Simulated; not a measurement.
# The gap of LuBi2O4Cl (P4/mmm): a ladder of methods and an error budget, part 2 of 3

Wanted: the gap of LuBi2O4Cl (P4/mmm) by functionals, hybrids and G0W0, carried to the basis limit, with what remains uncertain.

Density functionals, hybrids, G0W0, plane waves, PAW. Known limits of the many-body steps: not at the basis limit; no spin-orbit coupling.

So far. Step 3 (r2SCAN+SOC): The gap stands −0.19 eV against r2SCAN. Step 4 (HSE06): The gap stands +0.76 eV against r2SCAN.

In doubt: one-shot GW on d or f shells is unsure (steps 6, 7, 8, 9, 10), so the values of those runs are not to be relied on.

### 5. HSE06+SOC

This step: DFT, HSE06 with spin-orbit coupling, plane waves, PAW; PAW set soft_1.

input.yaml reads:

```yaml
crystal:
  lattice:
    - [3.8232, 0.0, 0.0]
    - [0.0, 3.8232, 0.0]
    - [0.0, 0.0, 8.856]
  atoms:
    - { symbol: Lu, position: [0.0, 0.0, 0.0] }
    - { symbol: Bi, position: [0.5, 0.5, 0.7193] }
    - { symbol: Bi, position: [0.5, 0.5, 0.2807] }
    - { symbol: Cl, position: [0.0, 0.0, 0.5] }
    - { symbol: O, position: [0.5, 0.0, 0.848] }
    - { symbol: O, position: [0.0, 0.5, 0.848] }
    - { symbol: O, position: [0.5, 0.0, 0.152] }
    - { symbol: O, position: [0.0, 0.5, 0.152] }
kpoints:
  mp_grid: { grid: [4, 4, 2] }
  band_path:
    path:
      - [0.0, 0.0, 0.0]
      - [0.0, 0.5, 0.0]
      - [0.5, 0.5, 0.0]
      - [0.0, 0.0, 0.5]
      - [0.0, 0.5, 0.5]
      - [0.5, 0.5, 0.5]
    npoints: 1
hamiltonian:
  xc: hse06
  pseudopotentials: { kind: paw_fr, paw: { folder: soft_1 } }
scf:
  occupations: { method: fixed }
  n_extra_bands: 12
magnetization:
  noncollinear: true
  spin_orbit: true
output:
  eigenvalues: true
```

Launch:

```
> dft run input.yaml --threads 4 --pin off --max-ram 138240MiB --backend cuda --events-out ev --progress --plain --runs-dir out --devices 1 --max-vram 26GiB
```

Numbers of over 12 decimals in the logs are rounded to 6 here.

The log of the run:

```text
[...]
GPUs: using 1 of 1 available (devices: 1).
[...]
GPU FFT provider: cuFFT
GPU libraries: cuBLAS 13.8.2, cuFFT 12.4.0, cuSOLVER 12.3.4
Crystal: 8 atoms, lattice volume = 129.447 Å³
Basis set: ecut = 420 eV, 2541 PW (Γ)
Bands: 98, of which v1, the nominal top of the filled ones, is band 86 counted from 1 (85 counted from 0)
Symmetry: 16 space group operations + 16 with time reversal
[...]
--- Band table (eV; the first three rows and the last of 12) ---
  k-point 0: bands = [... 82 lower, 8.1029, 8.1029, 8.8657, 8.8657, 11.3585, 11.3585, 13.6459, 13.6459, ... 8 higher]
  k-point 1: bands = [... 82 lower, 8.1038, 8.1038, 8.3509, 8.3509, 11.8997, 11.8997, 13.1879, 13.1879, ... 8 higher]
  k-point 2: bands = [... 82 lower, 8.1325, 8.1325, 8.9011, 8.9011, 12.9843, 12.9843, 13.8682, 13.8682, ... 8 higher]
  k-point 11: bands = [... 82 lower, 8.3245, 8.3245, 8.7614, 8.7614, 13.3177, 13.3177, 14.3894, 14.3894, ... 8 higher]
[key lines of the parts left out:]
Magnetization: |M| = 0.0000 μB,  M = (+0.0000, +0.0000, +0.0000) μB
Free energy (F): -42919.017821 eV
Fermi energy:    9.090862 eV
```

Run time: 58 s. Hardware: 1 × NVIDIA H100 80GB HBM3 (shared by 3 runs) with 4 threads of AMD EPYC 7R13 (Zen 3), shared host; peak memory 2.2 GiB; 2.1 min of CPU time.

This step gave:

```yaml
gap: 2.268 eV
valence_top_at: R
conduction_bottom_at: Γ
least_direct_gap: 2.493 eV
```

The gap stands −0.21 eV against HSE06.

### 6. G0W0, 6×6×2 mesh, 339 empty bands, screening to 110 eV, hard PAW files

G0W0 replaces the xc potential by the self-energy, built once from these orbitals. Only a window of levels is corrected, while the sums run over the empty bands that the input names. This step takes hard PAW files.

This step: G0W0 on r2SCAN, plane waves, PAW.

input.yaml reads:

```yaml
crystal:
  lattice:
    - [3.8232, 0.0, 0.0]
    - [0.0, 3.8232, 0.0]
    - [0.0, 0.0, 8.856]
  atoms:
    - { symbol: Lu, position: [0.0, 0.0, 0.0] }
    - { symbol: Bi, position: [0.5, 0.5, 0.7193] }
    - { symbol: Bi, position: [0.5, 0.5, 0.2807] }
    - { symbol: Cl, position: [0.0, 0.0, 0.5] }
    - { symbol: O, position: [0.5, 0.0, 0.848] }
    - { symbol: O, position: [0.0, 0.5, 0.848] }
    - { symbol: O, position: [0.5, 0.0, 0.152] }
    - { symbol: O, position: [0.0, 0.5, 0.152] }
kpoints:
  mp_grid: { grid: [6, 6, 2] }
hamiltonian:
  xc: r2scan
  pseudopotentials: { kind: paw, source: dft }
scf:
  occupations: { method: fixed }
gw:
  n_empty_bands: 339
  ecut_chi: 110.0
  qp_bands: [v2, c2]
  qp_kpoints: band_edges
  screening: { model: contour_deformation }
```

The log of the run:

```text
GPUs: using 1 of 1 available (devices: 1).
[...]
GPU FFT provider: cuFFT
GPU libraries: cuBLAS 13.8.2, cuFFT 12.4.0, cuSOLVER 12.3.4
Crystal: 8 atoms, lattice volume = 129.447 Å³
Basis set: ecut = 1050 eV, 10035 PW (Γ), exchange–correlation on 192×192×432 points (64 copies of the dense FFT grid, shifted against one another)
Bands: 62, of which v1, the nominal top of the filled ones, is band 51 counted from 1 (50 counted from 0)
[...]
1    53     14.3162   -10.3986    -3.5115   -14.3437  0.8226    14.7516    14.7498  root
[...]
19    50      9.7654   -26.0475     4.0837   -21.9624  0.7564     9.7640     9.7640  root
    19    51     10.5559   -34.6422     5.6229   -28.4457  0.7587     9.9777     9.9822  root
    19    52     14.5734   -10.2743    -3.4104   -14.2450  0.8174    15.1367    15.1337  root
    19    53     14.5734   -10.2743    -3.4104   -14.2450  0.8174    15.1367    15.1337  root
[key lines of the parts left out:]
SCF converged after 10 iterations
Free energy (F): -50294.040664 eV
Fermi energy:    10.555948 eV
```

Elapsed: 1.7 min, on 1 × NVIDIA H100 80GB HBM3 (shared by 3 runs) with 4 threads; peak memory 3.8 GiB.

This step gave:

```yaml
bands_summed: 390
rpa_eps_infinity_on_this_mesh_eigenvalues: 4.580, 4.961, 4.961
plane_waves_in_the_screening_matrix: 339
g0w0_gap_on_the_mesh: 2.517 eV
k_of_the_valence_top: 0, -0.5, -0.5
k_of_the_conduction_bottom: 0, 0, 0
starting_gap_on_the_mesh: 1.724 eV
least_direct_g0w0_gap_on_the_computed_points: 2.666 eV
```

The gap on the mesh goes from 1.72 eV to 2.52 eV, a correction of +0.79 eV, though a band edge has moved to another state.

### 7. G0W0, 6×6×2 mesh, 769 empty bands, screening to 190 eV, hard PAW files

Bands and screening cutoff are moved together, since each hides the error of the other.

input.yaml, as its differences from that of step 6:

```diff
@@ -22,4 +22,4 @@
 gw:
-  n_empty_bands: 339
-  ecut_chi: 110.0
+  n_empty_bands: 769
+  ecut_chi: 190.0
   qp_bands: [v2, c2]
```

The log of the run:

```text
GPUs: using 1 of 1 available (devices: 1).
[...]
GPU FFT provider: cuFFT
GPU libraries: cuBLAS 13.8.2, cuFFT 12.4.0, cuSOLVER 12.3.4
Crystal: 8 atoms, lattice volume = 129.447 Å³
Basis set: ecut = 1050 eV, 10035 PW (Γ), exchange–correlation on 192×192×432 points (64 copies of the dense FFT grid, shifted against one another)
Bands: 62, of which v1, the nominal top of the filled ones, is band 51 counted from 1 (50 counted from 0)
[...]
1    53     14.3162   -10.3986    -3.6752   -14.3437  0.8216    14.5868    14.5861  root
[...]
19    50      9.7654   -26.0475     3.7732   -21.9624  0.7513     9.4522     9.4535  root
    19    51     10.5559   -34.6422     5.4501   -28.4457  0.7554     9.8016     9.8093  root
    19    52     14.5734   -10.2743    -3.5703   -14.2450  0.8159    14.9752    14.9738  root
    19    53     14.5734   -10.2743    -3.5703   -14.2450  0.8159    14.9752    14.9738  root
[key lines of the parts left out:]
SCF converged after 10 iterations
Free energy (F): -50294.040664 eV
Fermi energy:    10.555948 eV
```

Wall time 3.4 min (1 × NVIDIA H100 80GB HBM3 (shared by 3 runs) with 4 threads); peak memory 7.1 GiB; 6.5 min of CPU time.

This step gave:

```
bands summed                                 : 820
RPA ε∞ on this mesh (eigenvalues)            : 4.553, 4.922, 4.922
plane waves in the screening matrix          : 767
G0W0 gap on the mesh                         : 2.637 eV
k of the valence top                         : -0.5, -0.5, 0
k of the conduction bottom                   : 0, 0, 0
starting gap on the mesh                     : 1.724 eV
least direct G0W0 gap on the computed points : 2.764 eV
```

Against the run with 6×6×2 mesh, 339 empty bands, screening to 110 eV, hard PAW files, the gap moves by +0.12 eV.

### 8. G0W0, 6×6×2 mesh, 1304 empty bands, screening to 270 eV, hard PAW files

input.yaml, as its differences from that of step 7:

```diff
@@ -22,4 +22,4 @@
 gw:
-  n_empty_bands: 769
-  ecut_chi: 190.0
+  n_empty_bands: 1304
+  ecut_chi: 270.0
   qp_bands: [v2, c2]
```

The log of the run:

```text
GPUs: using 1 of 1 available (devices: 1).
[...]
GPU FFT provider: cuFFT
GPU libraries: cuBLAS 13.8.2, cuFFT 12.4.0, cuSOLVER 12.3.4
Crystal: 8 atoms, lattice volume = 129.447 Å³
Basis set: ecut = 1050 eV, 10035 PW (Γ), exchange–correlation on 192×192×432 points (64 copies of the dense FFT grid, shifted against one another)
Bands: 62, of which v1, the nominal top of the filled ones, is band 51 counted from 1 (50 counted from 0)
[...]
1    53     14.3162   -10.3986    -3.7450   -14.3437  0.8213    14.5167    14.5163  root
[...]
19    50      9.7654   -26.0475     3.6011   -21.9624  0.7490     9.2782     9.2814  root
    19    51     10.5559   -34.6422     5.3162   -28.4457  0.7541     9.6645     9.6755  root
    19    52     14.5734   -10.2743    -3.6470   -14.2450  0.8153    14.8981    14.8972  root
    19    53     14.5734   -10.2743    -3.6470   -14.2450  0.8153    14.8981    14.8972  root
[key lines of the parts left out:]
SCF converged after 10 iterations
Free energy (F): -50294.040664 eV
Fermi energy:    10.555948 eV
```

Wall time 4.3 min (1 × NVIDIA H100 80GB HBM3 (shared by 3 runs) with 4 threads); peak memory 13 GiB.

This step gave:

| Quantity | Value |
| --- | --- |
| bands summed | 1355 |
| RPA ε∞ on this mesh (eigenvalues) | 4.548, 4.911, 4.911 |
| plane waves in the screening matrix | 1303 |
| G0W0 gap on the mesh | 2.711 eV |
| k of the valence top | -0.5, -0.5, 0 |
| k of the conduction bottom | 0, 0, 0 |
| starting gap on the mesh | 1.724 eV |
| least direct G0W0 gap on the computed points | 2.841 eV |

Against the run with 6×6×2 mesh, 769 empty bands, screening to 190 eV, hard PAW files, the gap moves by +0.07 eV.

### 9. G0W0, 6×6×2 mesh, 2177 empty bands, screening to 380 eV, hard PAW files

input.yaml, as its differences from that of step 8:

```diff
@@ -22,4 +22,4 @@
 gw:
-  n_empty_bands: 1304
-  ecut_chi: 270.0
+  n_empty_bands: 2177
+  ecut_chi: 380
   qp_bands: [v2, c2]
```

The log of the run:

```text
GPUs: using 1 of 1 available (devices: 1).
[...]
GPU FFT provider: cuFFT
GPU libraries: cuBLAS 13.8.2, cuFFT 12.4.0, cuSOLVER 12.3.4
Crystal: 8 atoms, lattice volume = 129.447 Å³
Basis set: ecut = 1050 eV, 10035 PW (Γ), exchange–correlation on 192×192×432 points (64 copies of the dense FFT grid, shifted against one another)
Bands: 62, of which v1, the nominal top of the filled ones, is band 51 counted from 1 (50 counted from 0)
Symmetry: 16 space group operations
[...]
k-points: 20 of 72
[...]
GPU buffer pool allocated for 248832 grid points (all kernels)
[...]
SCF iter   1: F=—  HF=-50298.898560 eV  |F-HF|=—  |Δ(HF+E_count)|=         —  Δρ=8.47e-2  dr2=1.97e1  dr2_τ=1.20e0  ethr=3.10e-3  ⟨swp⟩=5.0  Hψ=4478  notcnv=0  defer=161
[...]
SCF iter  10: F=-50294.040664 eV  HF=-50294.040664 eV  |F-HF|=8.01e-9  |Δ(HF+E_count)|=   7.64e-8  Δρ=4.32e-6  dr2=2.86e-8  dr2_τ=8.99e-9  ethr=9.80e-11  ⟨swp⟩=17.0  Hψ=6870  notcnv=0
SCF 1 converged in 10 iterations: F = -50294.040664 eV  dr2 = 2.86e-8
[...]
G₀W₀ screening: q 1/20
[... further progress lines ...]
SCF converged after 10 iterations
Free energy (F): -50294.040664 eV
[...]
Internal energy: -50294.040664 eV  (E = F + TS)
E sigma→0 (E₀):  -50294.040664 eV
Fermi energy:    10.555948 eV
[...]
--- Band table (eV; the first three rows and the last of 20) ---
  k-point 0: bands = [... 47 lower, 9.7663, 9.7663, 9.7776, 10.2536, 12.2803, 14.9998, 16.4985, 16.4985, ... 7 higher]
  k-point 1: bands = [... 47 lower, 9.7673, 9.7673, 9.7708, 9.8457, 12.8582, 14.3162, 16.5392, 16.5392, ... 7 higher]
  k-point 2: bands = [... 47 lower, 9.4847, 9.5847, 9.6482, 10.2971, 13.2436, 15.1033, 15.8505, 16.7125, ... 7 higher]
  k-point 19: bands = [... 47 lower, 9.5152, 9.6092, 9.7654, 10.5559, 14.5734, 14.5734, 16.1209, 16.1209, ... 7 higher]
[...]
0    50      9.7776   -35.2817     5.1937   -29.1083  0.7480     8.7830     8.7979  root
     0    51     10.2536   -27.7481     3.3612   -23.5788  0.7629     9.4370     9.4457  root
     0    52     12.2803    -9.6424    -3.5308   -13.2416  0.8326    12.3488    12.3488  root
     0    53     14.9998   -10.6341    -4.0973   -14.9510  0.8171    15.2200    15.2195  root
     1    50      9.7708   -35.2976     5.1979   -29.1169  0.7481     8.7731     8.7881  root
     1    51      9.8457   -28.8815     3.9251   -24.0420  0.7594     8.9190     8.9312  root
     1    52     12.8582   -10.7038    -3.6219   -14.4574  0.8263    12.9900    12.9898  root
     1    53     14.3162   -10.3986    -3.7896   -14.3437  0.8210    14.4719    14.4716  root
     2    50      9.6482   -35.8815     5.3045   -29.5549  0.7488     8.6098     8.6263  root
     2    51     10.2971   -26.5157     3.0964   -22.6381  0.7651     9.5081     9.5159  root
     2    52     13.2436   -10.8640    -3.5353   -14.5438  0.8204    13.3883    13.3881  root
     2    53     15.1033   -10.4745    -4.1097   -14.8502  0.8170    15.3701    15.3693  root
     3    50      9.7014   -35.3375     5.2275   -29.1058  0.7483     8.6815     8.6973  root
     3    51     10.0184   -26.8349     3.4032   -22.5619  0.7631     9.1382     9.1487  root
     3    52     13.7579   -11.5906    -3.6776   -15.4684  0.8150    13.9584    13.9580  root
     3    53     14.3410    -9.8679    -3.8659   -13.9286  0.8237    14.5362    14.5357  root
     4    50      9.7251   -25.3036     2.8675   -21.5168  0.7716     8.7943     8.8059  root
     4    51     10.1684   -25.3410     3.0047   -21.5774  0.7647     9.4021     9.4096  root
     4    52     14.4551    -9.9115    -3.8104   -13.9156  0.8197    14.6492    14.6488  root
     4    53     14.9607   -11.6672    -3.9651   -15.9171  0.8019    15.2463    15.2454  root
     5    50      9.5093   -29.0527     3.6172   -24.4831  0.7663     8.5439     8.5570  root
     5    51     10.2434   -24.0705     2.6316   -20.6278  0.7707     9.4241     9.4324  root
     5    52     14.9723   -10.3198    -4.0424   -14.6398  0.8160    15.2508    15.2500  root
     5    53     15.0543   -11.2589    -3.7672   -15.2668  0.8059    15.2955    15.2950  root
[...]
18    50      9.7655   -26.0475     3.4777   -21.9628  0.7476     9.1533     9.1584  root
    18    51     10.5559   -34.6412     5.2084   -28.4458  0.7533     9.5549     9.5690  root
    18    52     14.8133   -10.8128    -3.7257   -14.8580  0.8103    15.1337    15.1328  root
    18    53     14.8133   -10.8128    -3.7257   -14.8580  0.8103    15.1337    15.1328  root
    19    50      9.7654   -26.0475     3.4782   -21.9624  0.7476     9.1533     9.1584  root
    19    51     10.5559   -34.6422     5.2093   -28.4457  0.7533     9.5546     9.5687  root
    19    52     14.5734   -10.2743    -3.6994   -14.2450  0.8150    14.8454    14.8447  root
    19    53     14.5734   -10.2743    -3.6994   -14.2450  0.8150    14.8454    14.8447  root
```

It took 9.5 min on 1 × NVIDIA H100 80GB HBM3 (shared by 3 runs) with 4 threads; peak memory 28 GiB; 18 min of CPU time.

Numbers from this step:

```yaml
bands_summed: 2228
rpa_eps_infinity_on_this_mesh_eigenvalues: 4.543, 4.904, 4.904
plane_waves_in_the_screening_matrix: 2189
q_points_in_the_mesh: 72
g0w0_gap_on_the_mesh: 2.780 eV
k_of_the_valence_top: -0.5, -0.5, 0
k_of_the_conduction_bottom: 0, 0, 0
starting_gap_on_the_mesh: 1.724 eV
z_at_the_valence_top: 0.7533
z_at_the_conduction_bottom: 0.8326
least_direct_g0w0_gap_on_the_computed_points: 2.903 eV
```

Against the run with 6×6×2 mesh, 1304 empty bands, screening to 270 eV, hard PAW files, the gap moves by +0.07 eV.

Limits: finite bands, cutoff and mesh; no spin-orbit coupling. v1 is the top filled band, c1 the lowest empty one. The levels before and after the correction (eV, zero at the valence-band top of each column):

|  | conduction bottom | valence top |
| --- | --- | --- |
| Kohn-Sham | 1.72 | 0.00 |
| G0W0 | 2.78 | 0.00 |

|  | level | occupation | energy (eV) |
| --- | --- | --- | --- |
| Kohn-Sham | Γ v2 | 2 | -0.778 |
| Kohn-Sham | Γ v1 | 2 | -0.302 |
| Kohn-Sham | Γ c1 | 0 | 1.724 |
| Kohn-Sham | Γ c2 | 0 | 4.444 |
| Kohn-Sham | (-0.5 -0.5 0) v2 | 2 | -0.790 |
| Kohn-Sham | (-0.5 -0.5 0) v1 | 2 | 0.000 |
| Kohn-Sham | (-0.5 -0.5 0) c1-c2 | 0 | 4.257 |
| G0W0 | Γ v2 | 2 | -0.771 |
| G0W0 | Γ v1 | 2 | -0.123 |
| G0W0 | Γ c1 | 0 | 2.780 |
| G0W0 | Γ c2 | 0 | 5.650 |
| G0W0 | (-0.5 -0.5 0) v2 | 2 | -0.411 |
| G0W0 | (-0.5 -0.5 0) v1 | 2 | 0.000 |
| G0W0 | (-0.5 -0.5 0) c1-c2 | 0 | 5.564 |

How the two edges are built up, in eV (the quasiparticle level is the starting level plus Σx plus Σc less Vxc):

| run | edge | start | Σx | Σc | Vxc | Z | QP |
| --- | --- | --- | --- | --- | --- | --- | --- |
| 390 bands | valence top | 10.33 | -22.94 | 2.82 | -19.85 | 0.78 | 10.07 |
| 390 bands | conduction bottom | 12.28 | -9.64 | -3.30 | -13.24 | 0.83 | 12.58 |
| 820 bands | valence top | 10.56 | -34.64 | 5.45 | -28.45 | 0.76 | 9.81 |
| 820 bands | conduction bottom | 12.28 | -9.64 | -3.43 | -13.24 | 0.83 | 12.45 |
| 1355 bands | valence top | 10.56 | -34.64 | 5.32 | -28.45 | 0.75 | 9.68 |
| 1355 bands | conduction bottom | 12.28 | -9.64 | -3.49 | -13.24 | 0.83 | 12.39 |
| 2228 bands | valence top | 10.56 | -34.64 | 5.21 | -28.45 | 0.75 | 9.57 |
| 2228 bands | conduction bottom | 12.28 | -9.64 | -3.53 | -13.24 | 0.83 | 12.35 |

 Where G0W0 reorders the edges (390 bands), the two states listed lie further apart at the start than the starting gap.

### 10. G0W0@r2SCAN, 8×8×4 mesh, 339 empty bands, screening to 110 eV, hard PAW files

A second mesh at equal bands and cutoff isolates the sampling error. Bands and cutoff differ from the step before, so it is read against an earlier run that matches them.

input.yaml, as its differences from that of step 9:

```diff
@@ -15,3 +15,3 @@
 kpoints:
-  mp_grid: { grid: [6, 6, 2] }
+  mp_grid: { grid: [8, 8, 4] }
 hamiltonian:
@@ -22,4 +22,4 @@
 gw:
-  n_empty_bands: 2177
-  ecut_chi: 380
+  n_empty_bands: 339
+  ecut_chi: 110.0
   qp_bands: [v2, c2]
```

The log of the run:

```text
GPUs: using 1 of 1 available (devices: 1).
[...]
GPU FFT provider: cuFFT
GPU libraries: cuBLAS 13.8.2, cuFFT 12.4.0, cuSOLVER 12.3.4
Crystal: 8 atoms, lattice volume = 129.447 Å³
Basis set: ecut = 1050 eV, 10035 PW (Γ), exchange–correlation on 192×192×432 points (64 copies of the dense FFT grid, shifted against one another)
Bands: 62, of which v1, the nominal top of the filled ones, is band 51 counted from 1 (50 counted from 0)
[...]
1    53     14.6806   -10.5330    -3.6722   -14.6831  0.8207    15.1608    15.1584  root
[...]
44    50      9.7644   -26.0437     4.0787   -21.9625  0.7568     9.7618     9.7618  root
    44    51     10.5548   -34.6387     5.6160   -28.4479  0.7591     9.9755     9.9800  root
    44    52     14.5732   -10.2906    -3.3918   -14.2448  0.8184    15.1385    15.1356  root
    44    53     14.5732   -10.2906    -3.3918   -14.2448  0.8184    15.1385    15.1356  root
[key lines of the parts left out:]
SCF converged after 10 iterations
Free energy (F): -50294.042423 eV
Fermi energy:    10.554920 eV
```

The job ended after 5.9 min (1 × NVIDIA H100 80GB HBM3 (shared by 3 runs) with 4 threads; peak memory 6.4 GiB).

This step gave:

| Quantity | Value |
| --- | --- |
| bands summed | 390 |
| RPA ε∞ on this mesh (eigenvalues) | 4.490, 4.948, 4.948 |
| plane waves in the screening matrix | 339 |
| G0W0 gap on the mesh | 2.515 eV |
| k of the valence top | 0, -0.5, -0.5 |
| k of the conduction bottom | 0, 0, 0 |
| starting gap on the mesh | 1.725 eV |
| least direct G0W0 gap on the computed points | 2.660 eV |

Against the run with 6×6×2 mesh, 339 empty bands, screening to 110 eV, hard PAW files, the gap moves by −0.002 eV.

(Continued in part 3 of 3.)

[Paths, hosts, dates, memory and timing lines, banners, echoed tables and standing remarks are left out of the program output.]

[Logs are printed without paths, hosts, clocks, repeated set-up lines and the standing remarks that a program may print on its own settings, such as how far it seeks lower states.]

[Runs of the session that timed out or met a known fault of the program may be left out.]

[Cells called generated may have been cut or substituted from an entry of the Crystallography Open Database or the Materials Project.]

[Hosts, paths, dates, database ids (printed as entryN), source tags and the programs' standing remarks are cut or masked in the printed files.]
